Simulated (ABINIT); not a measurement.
# Single-oscillator fit to the computed refractive index of rock-salt LiBr, with its group index near the edge

## What is wanted

An optical design needs the refractive index $n$ for refraction and reflection, and the group index $n_g$ for the delay of a pulse. For LiBr in the rock-salt structure, which is cubic and so has a single index, we want a two-parameter formula to replace a table of computed values. The parameters are fixed at two photon energies well below the absorption edge. The test is how well the formula then gives the static limit, and the index and group index closer to the edge.

## The model

The starting point is the Kramers–Kronig relation between the real and imaginary parts of the electronic dielectric function. Below the edge $\varepsilon_2=0$, so $n^2=\varepsilon_1$ and

$$n^2(E)-1=\frac{2}{\pi}\int_{E_g^{dir}}^{\infty}\frac{E'\varepsilon_2(E')}{E'^2-E^2}\,dE'.$$

Absorption by the lattice is left out. The static limit below is therefore the electronic $\varepsilon_\infty$, not the low-frequency permittivity, and the formula must not be carried into the infrared, where the lattice lowers the index.

The one approximation of the model is to gather all absorption at a single energy, $\varepsilon_2(E')=\tfrac{\pi}{2}E_d\,\delta(E'-E_0)$. The integral then gives the Wemple–DiDomenico form,

$$n^2-1=\frac{E_dE_0}{E_0^2-E^2},\qquad y\equiv\frac{1}{n^2-1}=\frac{E_0}{E_d}-\frac{E^2}{E_0E_d}.$$

Thus $y$ is a straight line in $E^2$, with intercept $y_0=E_0/E_d$ and slope $-s=-1/(E_0E_d)$. Dividing and multiplying these gives $E_0=\sqrt{y_0/s}$ and $E_d=1/\sqrt{y_0s}$.

To see what $E_0$ means, expand the exact integral with $1/(E'^2-E^2)=1/E'^2+E^2/E'^4+\dots$:

$$n^2-1=M_{-1}+M_{-3}E^2+\dots,\qquad M_r=\frac{2}{\pi}\int E'^r\varepsilon_2\,dE'.$$

The oscillator expands as $E_d/E_0+(E_d/E_0^3)E^2+\dots$. Matching the two terms gives $E_0^2=M_{-1}/M_{-3}$, an average of $E'^2$ with weight $\varepsilon_2/E'^3$. A fit at finite energies approaches this value as both energies go to zero.

**Sign of the error.** Real absorption is spread over energy. Put $x=E^2$ and $I_k=\frac{2}{\pi}\int E'\varepsilon_2\,(E'^2-x)^{-k}dE'$. Then $n^2-1=I_1$, its first derivative in $x$ is $I_2$ and its second is $2I_3$, so

$$\frac{d^2y}{dx^2}=-\frac{2\,(I_1I_3-I_2^2)}{I_1^3}\le 0$$

by Schwarz's inequality. The true curve bends downwards, and a straight line through two of its points lies above it outside the interval between them. Towards the edge the oscillator must therefore give too small an index and too small a slope.

**Group index.** Differentiating $n^2-1=1/(y_0-sE^2)$ gives $2n\,dn/dE=2sE(n^2-1)^2$, hence

$$n_g=n+E\frac{dn}{dE}=n+\frac{(n^2-1)^2sE^2}{n}.$$

## Working

Starting structures of one or more of the runs came from the Crystallography Open Database.

| quantity | symbol | value | unit | origin |
| --- | --- | --- | --- | --- |
| origin of the cell | $\text{cell}$ | measured (diffraction) | – | structure |
| k-point mesh of the calculation | $\mathbf{k}$ | 11×11×11 | – | setting of the run |
| Lorentzian broadening of the spectrum | $\eta$ | 0.05 | eV | setting of the run |
| least direct gap | $E_g^{dir}$ | 4.938 | eV | computed [1] |
| first photon energy | $E_a$ | 1.21 | eV | chosen condition |
| ε₁ there | $\varepsilon_a$ | 3.7994 | – | computed [2] |
| second photon energy | $E_b$ | 2.475 | eV | chosen condition |
| ε₁ there | $\varepsilon_b$ | 4.0198 | – | computed [2] |
| photon energy of the prediction | $E_c$ | 3.685 | eV | chosen condition |

[1] Computed: ABINIT 10.8.3, DFT, PBE, plane waves with norm-conserving potentials (PseudoDojo), scalar-relativistic, ground state, bands on a dense mesh and velocity matrix elements.

[2] Computed: ABINIT 10.8.3, DFT, PBE, plane waves with norm-conserving potentials (PseudoDojo), scalar-relativistic, independent-particle linear optical response without local fields.

Constants: $hc$ = 1239.8 eV nm.

The two fitted points are

$$y_a=\frac{1}{3.7994-1}=0.35722,\qquad y_b=\frac{1}{4.0198-1}=0.33115.$$

The slope and intercept follow:

$$s=\frac{0.35722-0.33115}{2.475^2-1.21^2}=0.005593\ \text{eV}^{-2},$$

$$y_0=0.35722+0.005593\times1.21^2=0.36541.$$

The oscillator parameters are

$$E_0=\sqrt{\frac{0.36541}{0.005593}}=8.08\ \text{eV},$$

$$E_d=\frac{1}{\sqrt{0.36541\times0.005593}}=22.1\ \text{eV}.$$

The slope rests on a small difference of the two inputs, so $E_0$ keeps about three figures. It lies at $8.08/4.938=1.64$ times the least direct gap.

The static limit is

$$n^2(0)=1+\frac{1}{0.36541}=3.737.$$

The prediction is made at $E_c=3.685$ eV, a wavelength of $1239.8/3.685=336.4$ nm. There $sE_c^2=0.005593\times3.685^2=0.07595$, and

$$n_c=\sqrt{1+\frac{1}{0.36541-0.07595}}=2.111,$$

$$n_g=2.111+\frac{(2.111^2-1)^2\times0.005593\times3.685^2}{2.111}=2.541.$$

## The answer and its doubt

| quantity | this estimate | held against | unit | estimate less reference |
| --- | --- | --- | --- | --- |
| index at the third energy, against the root of the computed ε₁ | 2.111 | 2.118 (a) | – | −0.0070 (−0.3 %) |
| group index, against a centred difference of the computed index curve | 2.541 | 2.605 (a) | – | −0.064 (−2.5 %) |
| static limit, against the computed ε∞ (independent particles) | 3.737 | 3.738 (a) | – | −0.0010 (−0.0 %) |
| oscillator energy, beside the highest peak of the computed ε₂ (a related, not identical, quantity) | 8.08 | 7.865 (a) | eV | +0.21 (+2.7 %) |

(a) Full calculation, as in [2].

The references come from the same computed spectrum as the inputs, so the table tests the shape of the oscillator and not the index of real LiBr.

The static limit is low by only about 0.001, a small miss with the sign that the downward bend of the true curve requires. This is an easy test, since the lower fitted point is already close to zero energy.

The index near the edge is low by 0.3 %, which is good enough for most design work. The group index is low by 2.5 %. Most of that miss lies in the term $E\,dn/dE$, the difference between group index and index, which is roughly 0.43 from the oscillator and roughly 0.49 from the computed curve, a shortfall of more than a tenth. Both misses have the sign shown above: transitions just over the edge gain weight as the photon energy approaches them, and the slope feels this sooner than the index does.

The nearness of $E_0$ to the highest peak of $\varepsilon_2$ is no further confirmation, because one is an average over the whole spectrum and the other a single feature.

Within the computed spectrum, then, the oscillator serves for the index up to $E_c$. Where pulse delay matters, the computed curve itself should be differentiated.

## What limits the accuracy, and how to do better

For the real crystal the limiting inputs are $\varepsilon_a$ and $\varepsilon_b$, because both inherit the PBE absorption edge. In alkali halides this edge is usually too low by roughly 2 eV or more. If the absorption is moved up rigidly with its height unchanged, $E_d$ stays fixed and $E_0$ rises. From the oscillator formula,

$$\frac{d\ln(n^2-1)}{d\ln E_0}=-\frac{E_0^2+E^2}{E_0^2-E^2},$$

which is $-1$ in the static limit and about $-1.5$ at $E_c$. Raising $E_0$ by 2 eV, about a quarter, would lower $n^2(0)-1$ by about a fifth and $n_c$ by roughly 0.2. That is far more than the error of the fit. Excitons, which are strong in alkali halides, bring absorption back towards the edge and offset part of this. The likely net effect, argued here and not shown, is that the computed index and its dispersion are too high.

A better calculation would use quasiparticle energies and include the electron–hole interaction and local fields. A more direct remedy is to measure the index at several wavelengths on a crystal kept dry, since LiBr takes up water readily. The same two-point fit can then be used, but extrapolation to $E_c$ magnifies an error in the index at $E_b$ about threefold. A measured point nearer the edge would remove most of that penalty and would also show the curvature that one oscillator lacks.

Wall times in the study that this comes from, which may hold more runs than are used here (ABINIT, PBE, LiBr, 2 atoms, k-mesh 11×11×11, cutoff 90 Ry), on shared hosts:

| run | hardware | wall time |
| --- | --- | --- |
| SCF | 4 MPI ranks of Intel Xeon Platinum 8488C (Sapphire Rapids) | 48 s |
| optical spectrum | 4 threads of Intel Xeon Platinum 8488C (Sapphire Rapids) | 0.96 s |

Each time is that of one step. Some steps read the files of earlier runs, which need not all be listed here.
